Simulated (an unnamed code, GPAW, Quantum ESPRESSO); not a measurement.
# AlP: valence-band photoemission, part 2 of 6

Wanted: projected DOS of AlP, weighted into photoemission and X-ray emission spectra, at several levels of theory.

unnamed code, Quantum ESPRESSO 7.5 and GPAW 26.7.0; DFT, PBE, plane-wave PAW, default files, scalar-relativistic (the session's first sound run).

So far. Step 2 (Self-consistent run, DOS and bands): At this level the gap is 1.57 eV on the path.

The database entry behind the starting cell differs from later determinations by our own check (0.1 to 0.3 % short, probably kX units), so it need not match the best structure at ambient conditions.

## Step 3: With PBEsol

This step: DFT, PBEsol, plane-wave PAW, default files, scalar-relativistic (unnamed code).

The run is repeated with PBEsol on the same cell, to see how much the levels hang on the functional.

Contents of input.yaml:

```yaml
crystal:
  lattice:
    - [0.0, 2.7255, 2.7255]
    - [2.7255, 0.0, 2.7255]
    - [2.7255, 2.7255, 0.0]
  atoms:
    - { symbol: P, position: [0.75, 0.75, 0.75] }
    - { symbol: Al, position: [0.0, 0.0, 0.0] }
kpoints:
  mp_grid: { grid: [10, 10, 10] }
  band_path:
    path:
      - [[0.0, 0.0, 0.0], [-0.5, -0.5, 0.0], [-0.375, -0.375, 0.25]]
      - [[-0.375, 0.0, 0.375], [0.0, 0.0, 0.0], [0.0, 0.0, 0.5], [-0.5, -0.25, 0.25], [-0.5, -0.5, 0.0]]
    npoints: 15
scf:
  occupations: { method: fermi_dirac, width: 0.02 }
  n_extra_bands: 8
hamiltonian:
  xc: pbesol
  pseudopotentials: { kind: paw }
output:
  forces: true
  stress: true
  dos:
    projected: true
    de: 0.05
    e_range: [-30, 12]
    nscf_kmesh: { grid: [16, 16, 16] }
  fatbands: true
```

Command:

```console
> dft run input.yaml --threads 4 --pin off --max-ram 8192MiB --backend cpu --events-out ev --progress --plain --runs-dir out
```

Numbers of over 12 decimals in the logs are rounded to 6 here.

The program printed:

```text
[...]
Crystal: 2 atoms, lattice volume = 40.492 Å³
Basis set: ecut = 420 eV, 749 PW (Γ), exchange–correlation on 54×54×54 points (8 copies of the dense FFT grid, shifted against one another)
Bands: 12, of which v1, the nominal top of the filled ones, is band 4 counted from 1 (3 counted from 0)
Symmetry: 24 space group operations
[...]
k-points: 47 of 1000 (time reversal used)
[...]
SCF iter   1: F=—  HF=-1265.736688 eV  |F-HF|=—  |Δ(HF+E_count)|=         —  Δρ=3.59e-3  dr2=9.18e-3  ethr=1.77e-3  ⟨swp⟩=6.3  Hψ=4601  notcnv=0  defer=2
[...]
SCF iter   6: F=-1265.734148 eV  HF=-1265.734148 eV  |F-HF|=9.55e-12  |Δ(HF+E_count)|=   4.20e-9  Δρ=3.67e-7  dr2=2.80e-11  ethr=4.25e-11  ⟨swp⟩=7.1  Hψ=3352  notcnv=0
SCF 1 converged in 6 iterations: F = -1265.734148 eV  dr2 = 2.80e-11
[...]
NSCF: frozen V_eff on 92 k-points
[...]
SCF converged after 6 iterations
Free energy (F): -1265.734148 eV
[...]
Internal energy: -1265.734148 eV  (E = F + TS)
E sigma→0 (E₀):  -1265.734148 eV
Fermi energy:    5.756218 eV
[...]
--- Stress (GPa, compression-positive) ---
        0.948493       0.000000      -0.000000
       -0.000000       0.948493       0.000000
       -0.000000       0.000000       0.948493
  P = ⅓ Tr σ = 0.9485 GPa (9.485 kbar)
--- Band table (eV; the first three rows and the last of 47) ---
  k-point 0: bands = [-6.5114, 5.0393, 5.0393, 5.0393, 8.2783, 9.5507, 9.5507, 9.5507, ... 4 higher]
  k-point 1: bands = [-6.3992, 4.1675, 4.9390, 4.9390, 8.6792, 9.7451, 9.7451, 9.8177, ... 4 higher]
  k-point 2: bands = [-6.0748, 2.6087, 4.7126, 4.7126, 8.4910, 10.0799, 10.0799, 11.1526, ... 4 higher]
  k-point 46: bands = [-4.0830, 0.0378, 1.9078, 2.2208, 8.7834, 9.9352, 11.9114, 12.1792, ... 4 higher]
```

Wall time 1.3 s (4 threads of INTEL XEON PLATINUM 8581C at 2.10GHz (Emerald Rapids), shared host); peak memory 0.39 GiB; 4.3 s of CPU time.

This step gave:

- free energy: -1265.7341 eV
- Fermi energy: 5.756 eV
- pressure: 0.9485 GPa
- gap on the k-mesh: 1.432 eV
- share of occupied states in no projected shell: 0.0073 of the occupied states in the window
- gap on the path: 1.432 eV
- least direct gap on the path: 3.239 eV

Electronic bands along the path, in eV, zero at the valence-band maximum; v1 is the highest filled band, c1 the lowest empty one:

| point | v4 | v3 | v2 | v1 | c1 | c2 | c3 | c4 |
| --- | --- | --- | --- | --- | --- | --- | --- | --- |
| Γ | -11.55 | 0.00 | 0.00 | 0.00 | 3.24 | 4.51 | 4.51 | 4.51 |
| 0.47 of the way | -10.77 | -2.67 | -1.20 | -1.20 | 2.91 | 4.18 | 6.78 | 6.78 |
| X | -9.17 | -5.35 | -2.13 | -2.13 | 1.43 | 2.37 | 11.02 | 11.02 |
| 0.53 of the way | -9.16 | -5.25 | -2.79 | -2.02 | 1.85 | 3.21 | 9.81 | 10.15 |
| U | -9.20 | -5.06 | -3.49 | -1.76 | 2.31 | 5.03 | 8.41 | 8.68 |
| jump to K | -9.20 | -5.06 | -3.49 | -1.76 | 2.31 | 5.03 | 8.41 | 8.68 |
| 0.53 of the way | -10.69 | -3.24 | -1.79 | -0.35 | 4.29 | 5.04 | 5.34 | 6.10 |
| Γ | -11.55 | 0.00 | 0.00 | 0.00 | 3.24 | 4.51 | 4.51 | 4.51 |
| 0.53 of the way | -10.80 | -3.46 | -0.48 | -0.48 | 3.20 | 5.09 | 5.09 | 7.10 |
| L | -9.84 | -5.60 | -0.77 | -0.77 | 2.75 | 4.74 | 4.74 | 8.10 |
| 0.47 of the way | -9.56 | -5.27 | -2.50 | -1.42 | 3.85 | 4.38 | 6.59 | 7.78 |
| W | -9.12 | -4.95 | -3.24 | -2.88 | 4.21 | 5.92 | 6.03 | 6.31 |
| 0.47 of the way | -9.14 | -5.16 | -2.75 | -2.59 | 2.66 | 3.64 | 8.38 | 8.77 |
| X | -9.17 | -5.35 | -2.13 | -2.13 | 1.43 | 2.37 | 11.02 | 11.02 |

Of the projections kept (P s, P p, Al s, Al p, not projected), the largest for each band there; the rest of the weight can lie on other orbitals:

```
point        v4        v3        v2        v1         c1                  c2         c3                  c4
    Γ  P s 0.53  P p 0.91  P p 0.91  P p 0.91  Al s 0.52           Al p 0.87  Al p 0.87           Al p 0.87
    X  P s 0.68  P p 0.63  P p 0.68  P p 0.68  Al p 0.61           Al s 0.42  Al p 0.63           Al p 0.63
    U  P s 0.68  P p 0.58  P p 0.60  P p 0.70  Al p 0.44  not projected 0.44  Al p 0.51  not projected 0.62
    K  P s 0.68  P p 0.58  P p 0.60  P p 0.70  Al p 0.44  not projected 0.44  Al p 0.51  not projected 0.62
    Γ  P s 0.53  P p 0.91  P p 0.91  P p 0.91  Al s 0.52           Al p 0.87  Al p 0.87           Al p 0.87
    L  P s 0.61  P p 0.55  P p 0.80  P p 0.80  Al s 0.37           Al p 0.62  Al p 0.62  not projected 0.64
```

The electronic bands as a text plot (rows in eV, shown from -8.0 to 4.5 only):

```
    4.3 |++++ +                 +++++++             ++  +++
    3.7 | + ++ +        +     ++    ++  +++          +++   +++
    3.2 |+      ++     +    ++        ++   ++++    ++         +
    2.7 |     ++  ++  +   ++                   ++++          + +
    2.2 |       ++  ++  ++                                    + +
    1.6 |         ++++++                                       ++
    1.1 |
    0.6 |
    0.1 |**                       ********
   -0.4 | ***                  *** ***  * *****
   -1.0 |  * **              **   * *    *     ******
   -1.5 |   ** **         ***    * *               ****
   -2.0 |        *********      * *       *          * **       *
   -2.5 |     *        *       * *         *          *  *  ****
   -3.0 |      *        *    **             *          ** ***
   -3.6 |       *        ****   *                        *
   -4.1 |        *             *             *
   -4.6 |         *         ***               *
   -5.1 |          *********                   **    ************
   -5.7 |                                        ****
   -6.2 |
   -6.7 |
   -7.2 |
   -7.7 |
         Γ           X  U|K            Γ         L        W     X
```

Side by side:

```csv
quantity,this run,base run,difference
gap on the path (eV),1.4319,1.5721,-0.140
least direct gap on the path (eV),3.239,3.3501,-0.111
gap on the k-mesh (eV),1.4319,1.5721,-0.140
```

One result that differs is the gap on the path, 1.43 eV against 1.57 eV.

At this level the gap is 1.43 eV on the path.

## Step 4: The same cell in Quantum ESPRESSO

This step: DFT, PBE, plane waves, ultrasoft GBRV pseudopotentials, scalar-relativistic (Quantum ESPRESSO 7.5).

The main run's cell is run in Quantum ESPRESSO, with other potentials, to see which digits hang on the program.

Contents of scf.in:

```
&control
  calculation = 'scf'
  prefix = 'pes'
  outdir = './tmp'
  pseudo_dir = './pp'
  tprnfor = .true.
  tstress = .true.
/
&system
  ibrav = 0
  nat = 2
  ntyp = 2
  ecutwfc = 40.0
  ecutrho = 200.0
  occupations = 'smearing'
  nbnd = 12
  smearing = 'fd'
  degauss = 0.00147
/
&electrons
  conv_thr = 2e-09
  mixing_beta = 0.5
  electron_maxstep = 120
/
ATOMIC_SPECIES
P 30.9738 p_pbe_v1.5.uspp.F.UPF
Al 26.9815 al_pbe_v1.uspp.F.UPF
CELL_PARAMETERS angstrom
 0.000000000 2.725500000 2.725500000
 2.725500000 0.000000000 2.725500000
 2.725500000 2.725500000 0.000000000
ATOMIC_POSITIONS crystal
P 0.750000000 0.750000000 0.750000000
Al 0.000000000 0.000000000 0.000000000
K_POINTS automatic
10 10 10 0 0 0
```

Command:

```console
> OMP_NUM_THREADS=1 mpirun -n 4 pw.x -nk 4 -in scf.in > scf.out
```

The program printed:

```text
Program PWSCF v.7.5 starts

     This program is part of the open-source Quantum ESPRESSO suite
     for quantum simulation of materials; please cite
         "P. Giannozzi et al., J. Phys.:Condens. Matter 21 395502 (2009);
         "P. Giannozzi et al., J. Phys.:Condens. Matter 29 465901 (2017);
         "P. Giannozzi et al., J. Chem. Phys. 152 154105 (2020);
          URL
     in publications or presentations arising from this work. More details at

     Parallel version (MPI & OpenMP), running on       4 processor cores
     Number of MPI processes:                 4
     Threads/MPI process:                     1

     MPI processes distributed on     1 nodes
     213345 MiB available memory on the printing compute node when the environment starts

     Current dimensions of program PWSCF are:
     Max number of different atomic species (ntypx) = 10
     Max number of k-points (npk) =  40000
     Max angular momentum in pseudopotentials (lmaxx) =  4
     Message from routine setup:
     using ibrav=0 with symmetry is DISCOURAGED, use correct ibrav instead

     K-points division:     npool     =       4
     Subspace diagonalization in iterative solution of the eigenvalue problem:
     a serial algorithm will be used

     G-vector sticks info
     --------------------
     sticks:   dense  smooth     PW     G-vecs:    dense   smooth      PW
     Sum         745     583    187                13107     9377    1687

     Using Slab Decomposition

     bravais-lattice index     =            0
     lattice parameter (alat)  =       7.2838  a.u.
     unit-cell volume          =     273.2531 (a.u.)^3
     number of atoms/cell      =            2
     number of atomic types    =            2
     number of electrons       =         8.00
     number of Kohn-Sham states=           12
     kinetic-energy cutoff     =      40.0000  Ry
     charge density cutoff     =     200.0000  Ry
     scf convergence threshold =      2.0E-09
     mixing beta               =       0.5000
     number of iterations used =            8  plain     mixing
     Exchange-correlation= SLA  PW   PBE  PBE
                           (   1   4   3   4   0   0   0)

     celldm(1)=   7.283834  celldm(2)=   0.000000  celldm(3)=   0.000000
     celldm(4)=   0.000000  celldm(5)=   0.000000  celldm(6)=   0.000000

     crystal axes: (cart. coord. in units of alat)
               a(1) = (   0.000000   0.707107   0.707107 )
               a(2) = (   0.707107   0.000000   0.707107 )
               a(3) = (   0.707107   0.707107   0.000000 )

     reciprocal axes: (cart. coord. in units 2 pi/alat)
               b(1) = ( -0.707107  0.707107  0.707107 )
               b(2) = (  0.707107 -0.707107  0.707107 )
               b(3) = (  0.707107  0.707107 -0.707107 )

     PseudoPot. # 1 for P  read from file:
     ./pp/p_pbe_v1.5.uspp.F.UPF
     Pseudo is Ultrasoft + core correction, Zval =  5.0
     Generated by new atomic code, or converted to UPF format
     Using radial grid of  903 points,  6 beta functions with:
                l(1) =   0
                l(2) =   0
                l(3) =   1
                l(4) =   1
                l(5) =   2
                l(6) =   2
     Q(r) pseudized with  8 coefficients,  rinner =    1.300   1.300   1.300
                                                       1.300   1.300

     PseudoPot. # 2 for Al read from file:
     ./pp/al_pbe_v1.uspp.F.UPF
     Pseudo is Ultrasoft + core correction, Zval =  3.0
     Generated by new atomic code, or converted to UPF format
     Using radial grid of  893 points,  3 beta functions with:
                l(1) =   0
                l(2) =   1
                l(3) =   2
     Q(r) pseudized with  8 coefficients,  rinner =    0.900   0.900   0.900
                                                       0.900   0.900

     atomic species   valence    mass     pseudopotential
     P                 5.00    30.97380     P ( 1.00)
     Al                3.00    26.98150     Al( 1.00)

     24 Sym. Ops. (no inversion) found

   Cartesian axes

     site n.     atom                  positions (alat units)
         1        P      tau(   1) = (   1.0606602   1.0606602   1.0606602  )
         2        Al     tau(   2) = (   0.0000000   0.0000000   0.0000000  )

     number of k points=    47  Fermi-Dirac smearing, width (Ry)=  0.0015
                       cart. coord. in units 2pi/alat
        k(    1) = (   0.0000000   0.0000000   0.0000000), wk =   0.0020000
        k(    2) = (   0.0707107   0.0707107  -0.0707107), wk =   0.0160000
        k(    3) = (   0.1414214   0.1414214  -0.1414214), wk =   0.0160000
        k(    4) = (   0.2121320   0.2121320  -0.2121320), wk =   0.0160000
        k(    5) = (   0.2828427   0.2828427  -0.2828427), wk =   0.0160000
        k(    6) = (  -0.3535534  -0.3535534   0.3535534), wk =   0.0080000
        k(    7) = (   0.1414214  -0.0000000   0.0000000), wk =   0.0120000
        k(    8) = (   0.2121320   0.0707107  -0.0707107), wk =   0.0480000
        k(    9) = (   0.2828427   0.1414214  -0.1414214), wk =   0.0480000
        k(   10) = (   0.3535534   0.2121320  -0.2121320), wk =   0.0480000
        k(   11) = (  -0.2828427  -0.4242641   0.4242641), wk =   0.0480000
        k(   12) = (  -0.2121320  -0.3535534   0.3535534), wk =   0.0480000
        k(   13) = (  -0.1414214  -0.2828427   0.2828427), wk =   0.0480000
        k(   14) = (  -0.0707107  -0.2121320   0.2121320), wk =   0.0480000
        k(   15) = (   0.0000000  -0.1414214   0.1414214), wk =   0.0240000
        k(   16) = (   0.2828427  -0.0000000   0.0000000), wk =   0.0120000
[...]
k(   40) = (   0.0000000  -0.2828427   0.4242641), wk =   0.0480000
        k(   41) = (  -0.1414214  -0.5656854   0.7071068), wk =   0.0480000
        k(   42) = (  -0.0707107  -0.4949747   0.6363961), wk =   0.0960000
        k(   43) = (  -0.0000000  -0.4242641   0.5656854), wk =   0.0480000
        k(   44) = (  -0.7071068   0.1414214   0.0000000), wk =   0.0240000
        k(   45) = (  -0.1414214  -0.4242641   0.7071068), wk =   0.0480000
        k(   46) = (  -0.0707107  -0.3535534   0.6363961), wk =   0.0480000
        k(   47) = (  -0.7071068   0.2828427   0.0000000), wk =   0.0240000

     Dense  grid:    13107 G-vectors     FFT dimensions: (  36,  36,  36)

     Smooth grid:     9377 G-vectors     FFT dimensions: (  30,  30,  30)

     Initial potential from superposition of free atoms

[...]
k = 0.0000 0.0000 0.0000 (  1211 PWs)   bands (ev):

    -6.4978   5.0611   5.0611   5.0611   8.3758   9.6070   9.6070   9.6070
    13.8873  13.8873  15.2809  17.3371

          k = 0.0707 0.0707-0.0707 (  1191 PWs)   bands (ev):

    -6.3861   4.1993   4.9604   4.9604   8.7631   9.8014   9.8014   9.8858
    13.5284  13.5284  15.7723  16.9236

          k = 0.1414 0.1414-0.1414 (  1173 PWs)   bands (ev):

    -6.0630   2.6471   4.7322   4.7322   8.5707  10.1408  10.1408  11.2358
    13.2218  13.2218  15.7066  17.6978

          k = 0.2121 0.2121-0.2121 (  1164 PWs)   bands (ev):

    -5.5759   1.1362   4.5001   4.5001   8.2106  10.1618  10.1618  12.6737
    13.7910  13.7910  15.2981  19.7028

          k = 0.2828 0.2828-0.2828 (  1161 PWs)   bands (ev):

    -5.0553  -0.0349   4.3403   4.3403   7.9601   9.9689   9.9689  13.3053
    15.1565  15.1565  15.9564  19.3623

          k =-0.3536-0.3536 0.3536 (  1170 PWs)   bands (ev):

    -4.8006  -0.5113   4.2844   4.2844   7.8732   9.8741   9.8741  13.3449
    16.5510  16.5510  16.8757  17.6829

          k = 0.1414-0.0000 0.0000 (  1195 PWs)   bands (ev):

    -6.3487   4.2788   4.7344   4.7344   9.1666   9.2013  10.1342  10.1342
    12.8433  14.0756  15.9956  17.6406

          k = 0.2121 0.0707-0.0707 (  1175 PWs)   bands (ev):

    -6.0954   3.0819   4.4369   4.5568   8.9586   9.6124  10.6320  10.8225
    12.5279  14.0646  16.5691  17.5200

          k = 0.2828 0.1414-0.1414 (  1175 PWs)   bands (ev):

    -5.6592   1.6203   4.1969   4.2638   8.7030   9.9191  10.7974  11.2408
    13.5959  14.4677  16.0385  19.1549

          k = 0.3536 0.2121-0.2121 (  1162 PWs)   bands (ev):

    -5.1344   0.3557   3.9449   4.0792   8.4759   9.7853  10.5652  12.3213
    14.6266  15.6732  16.2721  19.1154

          k =-0.2828-0.4243 0.4243 (  1170 PWs)   bands (ev):

    -4.7571  -0.3719   3.7060   4.1025   8.3845   9.6847  10.3014  13.4160
    15.1347  16.5354  17.3353  17.8519

          k =-0.2121-0.3536 0.3536 (  1167 PWs)   bands (ev):

    -4.8453  -0.2109   3.6007   4.2563   8.4527   9.7985  10.1922  13.4624
    14.7989  15.6990  17.2789  17.8536

          k =-0.1414-0.2828 0.2828 (  1162 PWs)   bands (ev):

    -5.3107   0.7411   3.6584   4.5057   8.6678  10.0858  10.2332  12.5229
    13.2849  15.4411  16.3116  18.9988

          k =-0.0707-0.2121 0.2121 (  1173 PWs)   bands (ev):

    -5.8226   2.0878   3.8996   4.7835   8.9938  10.1765  10.1873  11.4535
    12.5203  14.4133  16.3196  18.2587

          k = 0.0000-0.1414 0.1414 (  1175 PWs)   bands (ev):

    -6.2035   3.4212   4.3748   4.9765   9.1771   9.6635   9.8888  10.7782
    12.7657  13.7229  16.4685  17.1510

          k = 0.2828-0.0000 0.0000 (  1170 PWs)   bands (ev):

    -5.9155   2.8792   4.0779   4.0779   8.3435   9.6567  11.3799  11.3799
    12.3369  14.6383  17.7004  18.5094

          k = 0.3536 0.0707-0.0707 (  1167 PWs)   bands (ev):

[...]
k = 0.4243 0.1414-0.1414 (  1160 PWs)   bands (ev):

[...]
k =-0.2121-0.4950 0.4950 (  1164 PWs)   bands (ev):

[...]
k =-0.1414-0.4243 0.4243 (  1163 PWs)   bands (ev):

[...]
k =-0.0707-0.3536 0.3536 (  1167 PWs)   bands (ev):

[...]
k = 0.0000-0.2828 0.2828 (  1165 PWs)   bands (ev):

[...]
k = 0.4243 0.0000-0.0000 (  1166 PWs)   bands (ev):

[...]
k = 0.4950 0.0707-0.0707 (  1170 PWs)   bands (ev):

[...]
k =-0.1414-0.5657 0.5657 (  1166 PWs)   bands (ev):

[...]
k =-0.0707-0.4950 0.4950 (  1162 PWs)   bands (ev):

[...]
k =-0.0000-0.4243 0.4243 (  1165 PWs)   bands (ev):

[...]
k = 0.5657-0.0000 0.0000 (  1162 PWs)   bands (ev):

[...]
k =-0.0707-0.6364 0.6364 (  1162 PWs)   bands (ev):

[...]
k = 0.0000-0.5657 0.5657 (  1152 PWs)   bands (ev):

[...]
k =-0.7071 0.0000 0.0000 (  1162 PWs)   bands (ev):

[...]
k = 0.2828 0.1414 0.0000 (  1166 PWs)   bands (ev):

[...]
k = 0.3536 0.2121-0.0707 (  1166 PWs)   bands (ev):

[...]
k =-0.2828-0.4243 0.5657 (  1160 PWs)   bands (ev):

[...]
k =-0.2121-0.3536 0.4950 (  1168 PWs)   bands (ev):

[...]
k = 0.4243 0.1414-0.0000 (  1164 PWs)   bands (ev):

[...]
k =-0.2121-0.4950 0.6364 (  1169 PWs)   bands (ev):

[...]
k =-0.1414-0.4243 0.5657 (  1171 PWs)   bands (ev):

[...]
k =-0.0707-0.3536 0.4950 (  1161 PWs)   bands (ev):

[...]
k = 0.0000-0.2828 0.4243 (  1165 PWs)   bands (ev):

    -4.8649   0.6696   2.2613   3.8606   9.2499  10.1369  10.7045  12.4891
    13.6231  16.2823  18.3840  18.8865

          k =-0.1414-0.5657 0.7071 (  1171 PWs)   bands (ev):

    -4.4592   0.2557   2.6443   2.9217   7.5933   8.4889  12.8698  14.6596
    15.6830  17.2624  18.1913  18.7619

          k =-0.0707-0.4950 0.6364 (  1169 PWs)   bands (ev):

    -4.1888   0.0228   1.9814   2.8479   7.9389   9.4957  12.4901  14.0958
    15.0719  16.9961  18.2334  19.9746

          k =-0.0000-0.4243 0.5657 (  1161 PWs)   bands (ev):

    -4.1966   0.0995   1.5592   3.0856   8.3122  10.9239  12.1502  12.5439
    14.5850  15.5608  19.6407  20.7514

          k =-0.7071 0.1414 0.0000 (  1164 PWs)   bands (ev):

    -4.1129  -0.1733   2.5441   2.6380   7.3632   8.2701  14.3380  14.6812
    16.2826  16.9552  18.2050  18.7526

          k =-0.1414-0.4243 0.7071 (  1175 PWs)   bands (ev):

    -4.3260   0.2121   1.9296   2.8552   9.0670  10.1868  10.7526  13.7137
    14.6457  16.2815  19.1605  19.9570

          k =-0.0707-0.3536 0.6364 (  1166 PWs)   bands (ev):

    -4.1662   0.1060   1.7434   2.6365   9.2488  10.4676  11.4380  12.1979
    15.0368  17.1428  18.0975  20.3557

          k =-0.7071 0.2828 0.0000 (  1160 PWs)   bands (ev):

    -4.0840   0.0567   1.9619   2.2671   8.9207  10.0178  12.0107  12.2528
    16.3419  16.9491  18.3747  19.1710

     the Fermi energy is     6.2628 ev

!    total energy              =     -22.31712426 Ry
     estimated scf accuracy    <          1.7E-10 Ry
     smearing contrib. (-TS)   =      -0.00000000 Ry
     internal energy E=F+TS    =     -22.31712426 Ry

     The total energy is F=E-TS. E is the sum of the following terms:
     one-electron contribution =       3.55828281 Ry
     hartree contribution      =       1.84796603 Ry
     xc contribution           =     -10.25466254 Ry
     ewald contribution        =     -17.46871055 Ry

     convergence has been achieved in   7 iterations

     Forces acting on atoms (cartesian axes, Ry/au):

     atom    1 type  1   force =     0.00000000    0.00000000    0.00000000
     atom    2 type  2   force =     0.00000000    0.00000000   -0.00000000

     Total force =     0.000000     Total SCF correction =     0.000000

     Computing stress (Cartesian axis) and pressure

          total   stress  (Ry/bohr**3)                   (kbar)     P=       26.15
   0.00017776   0.00000000   0.00000000           26.15        0.00        0.00
   0.00000000   0.00017776   0.00000000            0.00       26.15        0.00
   0.00000000   0.00000000   0.00017776            0.00        0.00       26.15

     XML data file, charge density, pseudopotentials, collected wavefunctions

     Called by init_run:

     Called by electrons:

     Called by c_bands:

     Called by *egterg:

     Called by h_psi:

     General routines

     Parallel routines

=------------------------------------------------------------------------------=
   JOB DONE.
=------------------------------------------------------------------------------=
```

This step gave:

```
free energy       : -303.6399 eV
Fermi energy      : 6.263 eV
pressure          : 2.615 GPa
gap on the k-mesh : 1.573 eV
```

At this level the gap is 1.57 eV on the k-mesh of the self-consistent run, which can miss the band edges.

[end of part 2 of 6]

[Logs are printed without paths, hosts, clocks, repeated set-up lines and the standing remarks that a program may print on its own settings, such as how far it seeks lower states.]

[Hosts, paths, dates, database ids (printed as entryN), source tags and the programs' standing remarks are cut or masked in the printed files.]

[Maps of the electrostatic potential energy from the unnamed code leave out the sawtooth potential of an applied field or a dipole correction, so their vacuum need not be flat; work functions include it.]

[Peak lists hold at most the 14 tallest peaks of each spectrum; further lines can be left out.]
